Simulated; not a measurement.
# V_O (site 2) in B2O3 (Cmc2_1), charge +2

How does the lattice of B2O3 (Cmc2_1) respond to V_O (site 2) at charge +2, and which states lie at the filling edge? The model is a cell of 80 host atoms with 1 O taken out.

Program: an electronic-structure code. Level of theory: plane-wave PAW DFT, PBEsol; relaxation and single points of a defect supercell at fixed charge in a uniform background. Results are calculated unless marked as measured.

## Step 1: The starting structure

The cell holds 79 atoms: 32 B and 47 O. Its edges and angles: a = 9.090 Å, b = 9.090 Å, c = 8.269 Å, α = 90.0°, β = 90.0°, γ = 61.2°. It derives from B2O3 (space group Cmc2_1). Nearest the centre at fractional (0.540, 0.670, 0.459): B61 at 1.50 Å, B72 at 1.51 Å, B32 at 1.51 Å, O75 at 2.37 Å, O69 at 2.39 Å, O79 at 2.39 Å, O49 at 2.40 Å, O29 at 2.40 Å. The cell carries charge +2.

Structure file:

```xyz
79
Lattice="7.8261 -4.6243 0.0000 7.8261 4.6243 0.0000 0.0000 0.0000 8.2688" Properties=species:S:1:pos:R:3 pbc="T T T"
B     1.2924    0.7344    2.3471
B     6.5338   -0.7344    0.2799
B     1.2924   -0.7344    0.2799
B     6.5338    0.7344    2.3471
O     3.9131   -1.1800    2.0672
O     3.9131    1.1800    0.0000
O     6.1873   -0.6025    1.7307
O     1.6388    0.6025    3.7979
O     6.1873    0.6025    3.7979
O     1.6388   -0.6025    1.7307
B     1.2924    0.7344    6.4815
B     6.5338   -0.7344    4.4143
B     1.2924   -0.7344    4.4143
B     6.5338    0.7344    6.4815
O     3.9131   -1.1800    6.2017
O     3.9131    1.1800    4.1345
O     6.1873   -0.6025    5.8651
O     1.6388    0.6025    7.9323
O     6.1873    0.6025    7.9323
O     1.6388   -0.6025    5.8651
B     5.2055    3.0465    2.3471
B    10.4468    1.5777    0.2799
B     5.2055    1.5777    0.2799
B    10.4468    3.0465    2.3471
O     7.8261    1.1321    2.0672
O     7.8261    3.4922    0.0000
O    10.1004    1.7096    1.7307
O     5.5519    2.9146    3.7979
O    10.1004    2.9146    3.7979
O     5.5519    1.7096    1.7307
B     5.2055    3.0465    6.4815
B    10.4468    1.5777    4.4143
B     5.2055    1.5777    4.4143
B    10.4468    3.0465    6.4815
O     7.8261    1.1321    6.2017
O     7.8261    3.4922    4.1345
O    10.1004    1.7096    5.8651
O     5.5519    2.9146    7.9323
O    10.1004    2.9146    7.9323
O     5.5519    1.7096    5.8651
B     5.2055   -1.5777    2.3471
B    10.4468   -3.0465    0.2799
B     5.2055   -3.0465    0.2799
B    10.4468   -1.5777    2.3471
O     7.8261   -3.4922    2.0672
O     7.8261   -1.1321    0.0000
O    10.1004   -2.9146    1.7307
O     5.5519   -1.7096    3.7979
O    10.1004   -1.7096    3.7979
O     5.5519   -2.9146    1.7307
B     5.2055   -1.5777    6.4815
B    10.4468   -3.0465    4.4143
B     5.2055   -3.0465    4.4143
B    10.4468   -1.5777    6.4815
O     7.8261   -3.4922    6.2017
O     7.8261   -1.1321    4.1345
O    10.1004   -2.9146    5.8651
O     5.5519   -1.7096    7.9323
O    10.1004   -1.7096    7.9323
O     5.5519   -2.9146    5.8651
B     9.1185    0.7344    2.3471
B    14.3599   -0.7344    0.2799
B     9.1185   -0.7344    0.2799
B    14.3599    0.7344    2.3471
O    11.7392   -1.1800    2.0672
O    11.7392    1.1800    0.0000
O    14.0134   -0.6025    1.7307
O    14.0134    0.6025    3.7979
O     9.4650   -0.6025    1.7307
B     9.1185    0.7344    6.4815
B    14.3599   -0.7344    4.4143
B     9.1185   -0.7344    4.4143
B    14.3599    0.7344    6.4815
O    11.7392   -1.1800    6.2017
O    11.7392    1.1800    4.1345
O    14.0134   -0.6025    5.8651
O     9.4650    0.6025    7.9323
O    14.0134    0.6025    7.9323
O     9.4650   -0.6025    5.8651
```

Known beforehand: the electronic dielectric constant, (3.12, 2.97, 3.02), and the static one, (6.32, 6.24, 6.26), computed on the host (DFPT, PBEsol).

The cell's shortest repeat is 8.3 Å.

## Step 2: Relaxing the atoms, PBEsol

Each atom starts 0.05 Å or so off its site in a random direction. Forces are taken at one point at (¼, ¼, ¼). The cell holds 2 electrons fewer than the neutral one, with a uniform background that keeps it neutral on the whole.

Input file qp2.relax/input.yaml:

```yaml
crystal:
  lattice:
    - [3.91306826, -2.31212515, 0.0]
    - [3.91306826, 2.31212515, 0.0]
    - [0.0, 0.0, 4.13440522]
  atoms:
    - { symbol: B, position: [0.0063255, 0.32394845, 0.567691] }
    - { symbol: B, position: [0.9936745, 0.67605155, 0.067691] }
    - { symbol: B, position: [0.32394845, 0.0063255, 0.067691] }
    - { symbol: B, position: [0.67605155, 0.9936745, 0.567691] }
    - { symbol: O, position: [0.75518604, 0.24481396, 0.50001086] }
    - { symbol: O, position: [0.24481396, 0.75518604, 1.086e-05] }
    - { symbol: O, position: [0.92088681, 0.66030242, 0.41860456] }
    - { symbol: O, position: [0.07911319, 0.33969758, 0.91860456] }
    - { symbol: O, position: [0.66030242, 0.92088681, 0.91860456] }
    - { symbol: O, position: [0.33969758, 0.07911319, 0.41860456] }
  supercell: [2, 2, 2]
  defects: [{ vacancy: 67 }]
total_charge: 2
basis:
  ecutwfc: 420
  xc_grid: 2
hamiltonian:
  xc: pbesol
kpoints:
  mp_grid: { grid: [1, 1, 1], shift: [0.25, 0.25, 0.25] }
scf:
  occupations: { method: fixed }
  max_iter: 80
output:
  forces: true
  charged_corrections: { epsilon: [3.12, 2.97, 3.02], static_epsilon: [6.32, 6.24, 6.26] }
relax:
  f_tol: 0.01
  max_steps: 80
  random_displacement: { amplitude: 0.05, seed: 7656 }
checkpoint:
  write: "../qp2.relax.run"
  compress: false
  write_wavefunctions: true
  write_every: 100000
```

Started as:

```sh
$ dft run input.yaml --threads 2 --pin off --max-ram 3768MiB --backend cpu --events-out ev --progress --plain --runs-dir out
```

Numbers of over 12 decimals in the logs are rounded to 6 here.

The program printed:

```text
[... repeated set-up lines and file paths are left out, and long positions are rounded to six places ...]
Engine: dft, aarch64-unknown-linux-gnu
Pseudopotentials: kind: paw
Pseudopotential: B, paw, valence charge 3, recommended cutoff 420 eV (normal), B.paw
Pseudopotential: O, paw, valence charge 6, recommended cutoff 420 eV (normal), O.paw
Functional definition: PBEsol
  exchange = pbesol_x
  correlation = pbesol_c
Crystal: 79 atoms, lattice volume = 598.497 Å³
Basis set: ecut = 420 eV, 11727 PW (Γ), exchange–correlation on 128×128×120 points (8 copies of the dense FFT grid, shifted against one another)
Bands: 267, of which v1, the nominal top of the filled ones, is band 188 counted from 1 (187 counted from 0)
Symmetry: 1 space group operations
k-points: 1
Non-local potential: B, projectors of the file, l = 0: 2, l = 1: 2, l = 2: 1
Non-local potential: O, projectors of the file, l = 0: 2, l = 1: 2, l = 2: 1
PAW form: soft (Blöchl's): semilocal exchange-correlation on the pseudo side does not see the compensation charge
PAW frozen core: B, regenerated for the run's functional, and the local potential with it (the file was generated under x = pbe(κ = 0.804, μ = 0.219515), c = pbe(β = 0.066725))
PAW frozen core: O, regenerated for the run's functional, and the local potential with it (the file was generated under x = pbe(κ = 0.804, μ = 0.219515), c = pbe(β = 0.066725))
PAW one-centre angular grid: B, 110 points (default); XC on 64 Gauss nodes
PAW one-centre angular grid: O, 110 points (default); XC on 64 Gauss nodes
Initial density: superposition of atomic densities (neutral atoms scaled as one to the charged cell's electrons: chi_scale 0, normalization atom), corrected by the library's trained network
Initial wavefunctions: pseudopotential atomic-orbital guess
Functional: x = pbesol(κ = 0.804, μ = 0.123457), c = pbesol(β = 0.046)
SCF iter   1: F=—  HF=-31324.998019 eV  |F-HF|=—  |Δ(HF+E_count)|=         —  Δρ=1.39e-2  dr2=4.20e0  ethr=1.77e-3  ⟨swp⟩=5.0  Hψ=869  notcnv=0  defer=77
preconditioner: auto → Resta (q_TF=auto, 2.525 Å⁻¹)  ε∞=3.4  [insulator: Δε(μ)=1.051 eV  Ē_g=19.132 eV  n_scr=158 (ndim 8)  ℏωp=29.4 eV  f_vac=0.042  ε∞_Penn≈3.4]
SCF iter   2: F=—  HF=-31324.122147 eV  |F-HF|=—  |Δ(HF+E_count)|=   8.76e-1  Δρ=1.94e-2  dr2=3.82e0  ethr=1.12e-3  ⟨swp⟩=3.0  Hψ=280  notcnv=0  defer=77
SCF iter   3: F=—  HF=-31324.329190 eV  |F-HF|=—  |Δ(HF+E_count)|=   2.07e-1  Δρ=1.16e-2  dr2=1.74e0  ethr=1.02e-3  ⟨swp⟩=2.0  Hψ=341  notcnv=0  defer=77
SCF iter   4: F=—  HF=-31324.146634 eV  |F-HF|=—  |Δ(HF+E_count)|=   1.83e-1  Δρ=8.73e-3  dr2=1.01e0  ethr=4.64e-4  ⟨swp⟩=2.0  Hψ=277  notcnv=0  defer=77
SCF iter   5: F=—  HF=-31324.011030 eV  |F-HF|=—  |Δ(HF+E_count)|=   1.36e-1  Δρ=5.16e-3  dr2=2.26e-1  ethr=2.67e-4  ⟨swp⟩=2.0  Hψ=194  notcnv=0  defer=77
SCF iter   6: F=—  HF=-31324.006910 eV  |F-HF|=—  |Δ(HF+E_count)|=   4.12e-3  Δρ=4.30e-3  dr2=1.97e-1  ethr=6.02e-5  ⟨swp⟩=2.0  Hψ=340  notcnv=0  defer=77
SCF iter   7: F=—  HF=-31323.993584 eV  |F-HF|=—  |Δ(HF+E_count)|=   1.33e-2  Δρ=2.30e-3  dr2=7.44e-2  ethr=5.24e-5  ⟨swp⟩=2.0  Hψ=193  notcnv=0  defer=76
SCF iter   8: F=—  HF=-31323.990185 eV  |F-HF|=—  |Δ(HF+E_count)|=   3.40e-3  Δρ=1.48e-3  dr2=1.86e-2  ethr=1.98e-5  ⟨swp⟩=2.0  Hψ=193  notcnv=0  defer=77
SCF iter   9: F=—  HF=-31323.989010 eV  |F-HF|=—  |Δ(HF+E_count)|=   1.18e-3  Δρ=4.16e-4  dr2=1.78e-3  ethr=4.94e-6  ⟨swp⟩=1.0  Hψ=275  notcnv=0  defer=76
SCF iter  10: F=—  HF=-31323.989442 eV  |F-HF|=—  |Δ(HF+E_count)|=   4.32e-4  Δρ=2.23e-4  dr2=7.48e-4  ethr=4.74e-7  ⟨swp⟩=2.0  Hψ=334  notcnv=0  defer=76
SCF iter  11: F=—  HF=-31323.989417 eV  |F-HF|=—  |Δ(HF+E_count)|=   2.51e-5  Δρ=8.10e-5  dr2=4.74e-5  ethr=1.99e-7  ⟨swp⟩=1.0  Hψ=192  notcnv=0  defer=76
SCF iter  12: F=—  HF=-31323.989414 eV  |F-HF|=—  |Δ(HF+E_count)|=   2.86e-6  Δρ=3.21e-5  dr2=5.75e-6  ethr=1.26e-8  ⟨swp⟩=2.0  Hψ=337  notcnv=0  defer=76
SCF iter  13: F=—  HF=-31323.989414 eV  |F-HF|=—  |Δ(HF+E_count)|=   2.19e-7  Δρ=1.76e-5  dr2=3.03e-6  ethr=6.65e-10  ⟨swp⟩=4.0  Hψ=665  notcnv=0
SCF iter  14: F=—  HF=-31323.989414 eV  |F-HF|=—  |Δ(HF+E_count)|=   2.30e-7  Δρ=2.15e-5  dr2=6.16e-6  ethr=6.65e-10  ⟨swp⟩=3.0  Hψ=591  notcnv=0
SCF iter  15: F=-31323.989413 eV  HF=-31323.989414 eV  |F-HF|=1.03e-7  |Δ(HF+E_count)|=   1.57e-7  Δρ=4.85e-6  dr2=1.52e-7  ethr=6.65e-10  ⟨swp⟩=2.0  Hψ=606  notcnv=0
SCF 1 converged in 15 iterations: F = -31323.989413 eV  dr2 = 1.52e-7
  greatest PAW one-centre occupation: 0.870 electrons in one spin orbital (limit 2), on the O atom at site 24 (counted from 0), in its partial waves of l = 0
relax step   1: F+E_penalty+E_count = -31323.98941347 eV  Δ(F+E_penalty+E_count) = +0.000e0 eV  max|allowed force component| = 4.323e0 eV/Å  Δτ_max = 0.0000 Å  (15 SCF iters, dr2 threshold 2.50e-6 eV, accepted)
[... the SCF cycles and remarks between the steps are left out from here to the last step ...]
relax step   2: F+E_penalty+E_count = -31328.04499612 eV  Δ(F+E_penalty+E_count) = -4.056e0 eV  max|allowed force component| = 4.329e0 eV/Å  Δτ_max = 0.1532 Å  (6 SCF iters, dr2 threshold 1.00e-4 eV, accepted)
relax step   3: F+E_penalty+E_count = -31331.05900526 eV  Δ(F+E_penalty+E_count) = -3.014e0 eV  max|allowed force component| = 1.255e0 eV/Å  Δτ_max = 0.1923 Å  (6 SCF iters, dr2 threshold 1.00e-4 eV, accepted)
relax step   4: F+E_penalty+E_count = -31331.53396150 eV  Δ(F+E_penalty+E_count) = -4.750e-1 eV  max|allowed force component| = 3.494e-1 eV/Å  Δτ_max = 0.2000 Å  (6 SCF iters, dr2 threshold 1.00e-4 eV, accepted)
relax step   5: F+E_penalty+E_count = -31331.58046504 eV  Δ(F+E_penalty+E_count) = -4.650e-2 eV  max|allowed force component| = 2.106e-1 eV/Å  Δτ_max = 0.1004 Å  (6 SCF iters, dr2 threshold 9.46e-6 eV, accepted)
relax step   6: F+E_penalty+E_count = -31331.58717174 eV  Δ(F+E_penalty+E_count) = -6.707e-3 eV  max|allowed force component| = 7.832e-2 eV/Å  Δτ_max = 0.0390 Å  (5 SCF iters, dr2 threshold 3.44e-6 eV, accepted)
relax step   7: F+E_penalty+E_count = -31331.58994235 eV  Δ(F+E_penalty+E_count) = -2.771e-3 eV  max|allowed force component| = 1.364e-2 eV/Å  Δτ_max = 0.0127 Å  (5 SCF iters, dr2 threshold 8.49e-7 eV, accepted)
SCF iter   1: F=—  HF=-31331.589500 eV  |F-HF|=—  |Δ(HF+E_count)|=         —  Δρ=2.20e-4  dr2=1.13e-4  ethr=3.53e-7  ⟨swp⟩=4.0  Hψ=523  notcnv=0  defer=77
SCF iter   2: F=—  HF=-31331.589472 eV  |F-HF|=—  |Δ(HF+E_count)|=   2.79e-5  Δρ=1.14e-4  dr2=2.96e-5  ethr=3.01e-8  ⟨swp⟩=3.0  Hψ=408  notcnv=0  defer=75
SCF iter   3: F=—  HF=-31331.590018 eV  |F-HF|=—  |Δ(HF+E_count)|=   5.46e-4  Δρ=2.40e-5  dr2=2.12e-6  ethr=7.89e-9  ⟨swp⟩=2.0  Hψ=333  notcnv=0  defer=75
SCF iter   4: F=—  HF=-31331.590017 eV  |F-HF|=—  |Δ(HF+E_count)|=   4.88e-7  Δρ=6.02e-6  dr2=1.12e-7  ethr=5.64e-10  ⟨swp⟩=2.0  Hψ=358  notcnv=0  defer=75
SCF iter   5: F=-31331.590017 eV  HF=-31331.590017 eV  |F-HF|=3.48e-9  |Δ(HF+E_count)|=   2.23e-8  Δρ=1.54e-6  dr2=1.14e-8  ethr=2.66e-11  ⟨swp⟩=4.0  Hψ=672  notcnv=0
SCF 8 converged in 5 iterations: F = -31331.590017 eV  dr2 = 1.14e-8
relax step   8: F+E_penalty+E_count = -31331.59001733 eV  Δ(F+E_penalty+E_count) = -7.498e-5 eV  max|allowed force component| = 2.459e-3 eV/Å  Δτ_max = 0.0014 Å  (5 SCF iters, accepted)
NSCF: frozen V_eff on 1 k-points
the band table was solved once a step of the walk had ended and its energy, with any forces and stress, was formed, with the checks that follow a solve (1377 applications of the Hamiltonian). They found nothing against the state; [...]
SCF converged after 5 iterations
Free energy (F): -31331.590017 eV
Harris-Foulkes:  -31331.590017 eV  (|F-HF|=3.48e-9)
Internal energy: -31331.590017 eV  (E = F + TS)
E sigma→0 (E₀):  -31331.590017 eV
Fermi energy:    5.618110 eV
--- Per-component energies (eV) ---
  E_band       = -960.240259
  E_kinetic    = 9875.320198
  E_local      = -19560.784477  (includes V_loc(G=0)·N_el)
  E_nonlocal   = 2637.835852
  E_hartree    = 6741.303874
  E_xc         = -4416.239342
  E_vxc        = -5574.460476  (∫ρ·V_xc dr)
  E_paw        = -9623.030604  (= ΣΔE_a)
  E_vpaw       = -1820.880674  (= ΣTr[D̂ρ^β])
  E_aug_tail   = 0.120857  (compensation charges beyond the density's cutoff)
  E_ewald      = -16988.245657
  E_core_change = 2.129282  (= ΣΔE_core)
  E_smearing   = -0.000000  (= −TS)
  E_closure    = 0.000000  (closes the sum)
  E_deformation_potential = 30.084076  (in the stress; not in F)
  Σ components = -31331.590017   (vs F -31331.590017, Δ=0.00e0)
--- Forces (eV/Å), atoms counted from 1 ---
  atom   1  B      0.00029835    -0.00118702    -0.00015039
  atom   2  B     -0.00012060     0.00075353     0.00073507
  [... 24 atoms left out ...]
  atom  27  O      0.00059678    -0.00044652     0.00011188
  [... 1 atom left out ...]
  atom  29  O     -0.00121943     0.00109720    -0.00065596
  [... 2 atoms left out ...]
  atom  32  B      0.00000229    -0.00205834    -0.00088797
  [... 16 atoms left out ...]
  atom  49  O      0.00048210     0.00047499     0.00130245
  [... 6 atoms left out ...]
  atom  56  O      0.00101194    -0.00003854     0.00080388
  [... 4 atoms left out ...]
  atom  61  B      0.00029661     0.00245841    -0.00030765
  [... 7 atoms left out ...]
  atom  69  O      0.00031686    -0.00011348    -0.00007276
  [... 2 atoms left out ...]
  atom  72  B      0.00058753    -0.00064152    -0.00026793
  [... 2 atoms left out ...]
  atom  75  O      0.00173183    -0.00119816    -0.00042174
  [... 3 atoms left out ...]
  atom  79  O     -0.00049215    -0.00110691    -0.00132690
  max |Σ_I F_I| component: 5.24e-5 eV/Å
--- Charged-cell corrections in eV (Makov–Payne, q = +2.000 e, ε = [6.320, 6.240, 6.260]) ---
  F (periodic)     = -31331.590017  (uncorrected; the corrections below are reported, never added to it)
  E_corr1          = +1.557957  (monopole, q²α_M/2ε̄L, of the cell on which ε is isotropic)
  F Makov-Payne    = -31330.032060  (F + E_corr1; no measured alignment; for a localised charge, not one spread in a band: unchecked)
  no potential alignment in this run, which stands beside a crystal: run the host's input off dft write-host-input, and read the two finished runs by dft place-levels (neither reads a slab, a wire or a sheet, whose cell leaves a vacuum)
--- Band table (eV) ---
  k-point 0: bands = ["-16.2646", "-15.9621", "-15.6964", "-15.5557", [... 259 left out ...] "19.0696", "19.1565", "19.1738", "19.2427"]
--- Relaxed structure (8 steps of the walk, 8 accepted, 0 SCFs on fresh bases) ---
  F+E_penalty+E_count = -31331.59001733 eV   max|allowed force component| = 2.459e-3 eV/Å
  atoms:
    - { symbol: B, position: [0.003607, 0.161403, 0.286108] }
    - { symbol: B, position: [0.494925, 0.338907, 0.030392] }
    [... 24 atoms left out ...]
    - { symbol: O, position: [0.463721, 0.827226, 0.206432] }
    [... 1 atom left out ...]
    - { symbol: O, position: [0.332612, 0.954020, 0.461630] }
    [... 2 atoms left out ...]
    - { symbol: B, position: [0.477669, 0.892579, 0.558136] }
    [... 16 atoms left out ...]
    - { symbol: O, position: [0.828385, 0.456155, 0.462607] }
    [... 6 atoms left out ...]
    - { symbol: O, position: [0.607894, 0.391699, 0.493310] }
    [... 4 atoms left out ...]
    - { symbol: B, position: [0.493869, 0.660989, 0.237422] }
    [... 7 atoms left out ...]
    - { symbol: O, position: [0.664396, 0.537013, 0.206918] }
    [... 2 atoms left out ...]
    - { symbol: B, position: [0.695610, 0.456701, 0.554981] }
    [... 2 atoms left out ...]
    - { symbol: O, position: [0.618310, 0.882843, 0.502106] }
    [... 3 atoms left out ...]
    - { symbol: O, position: [0.673158, 0.535118, 0.707171] }
```

Wall time 86 s (2 threads of Arm Neoverse V2, shared host); peak memory 1.2 GiB.

Step by step:

| step | energy less that of the first step (eV) | largest force component (eV/Å) |
| --- | --- | --- |
| 1 | 0.0000 | 4.3235 |
| 2 | -4.0556 | 4.3294 |
| 3 | -7.0696 | 1.2549 |
| 4 | -7.5445 | 0.3494 |
| 5 | -7.5911 | 0.2106 |
| 6 | -7.5978 | 0.0783 |
| 7 | -7.6005 | 0.0136 |
| 8 | -7.6006 | 0.0025 |

The atoms that moved most (Å, from the sites as typed, ahead of the random displacement, the mean shift of all atoms taken out):

| atom | dx | dy | dz | length |
| --- | --- | --- | --- | --- |
| B32 | 0.276 | 0.337 | 0.199 | 0.479 |
| B72 | -0.101 | -0.374 | 0.173 | 0.424 |
| B61 | -0.081 | 0.035 | -0.386 | 0.396 |
| O25 | -0.001 | 0.057 | 0.134 | 0.145 |
| O56 | -0.004 | 0.129 | -0.057 | 0.141 |
| B63 | -0.014 | -0.046 | -0.067 | 0.083 |
| O15 | -0.017 | -0.039 | -0.069 | 0.081 |
| B22 | 0.049 | -0.013 | -0.056 | 0.075 |

The largest force component ends at 0.0025 eV/Å, within the tolerance of 0.01 eV/Å. The energy fell by 7.60 eV, counted from the randomly displaced start.

Neighbours of the ideal centre at the end:

| atom | distance (Å) |
| --- | --- |
| B61 | 1.891 |
| B72 | 1.934 |
| B32 | 1.996 |
| O56 | 2.311 |
| O29 | 2.350 |
| O25 | 2.362 |
| O75 | 2.392 |
| O79 | 2.396 |
| O49 | 2.397 |
| O69 | 2.404 |
| O27 | 2.438 |
| O37 | 2.451 |

(Part 1 of 2 ends here.)

[Logs are printed without paths, hosts, clocks, repeated set-up lines and the standing remarks that a program may print on its own settings, such as how far it seeks lower states.]

[Hosts, paths, dates, database ids (printed as entryN), source tags and the programs' standing remarks are cut or masked in the printed files.]

[A defect's name tells the site on which it was built; relaxed atoms can leave that site.]

[For some hosts the program warned that the k-mesh of the response run may be too coarse for force constants and the static dielectric constant; such warnings are not shown here.]
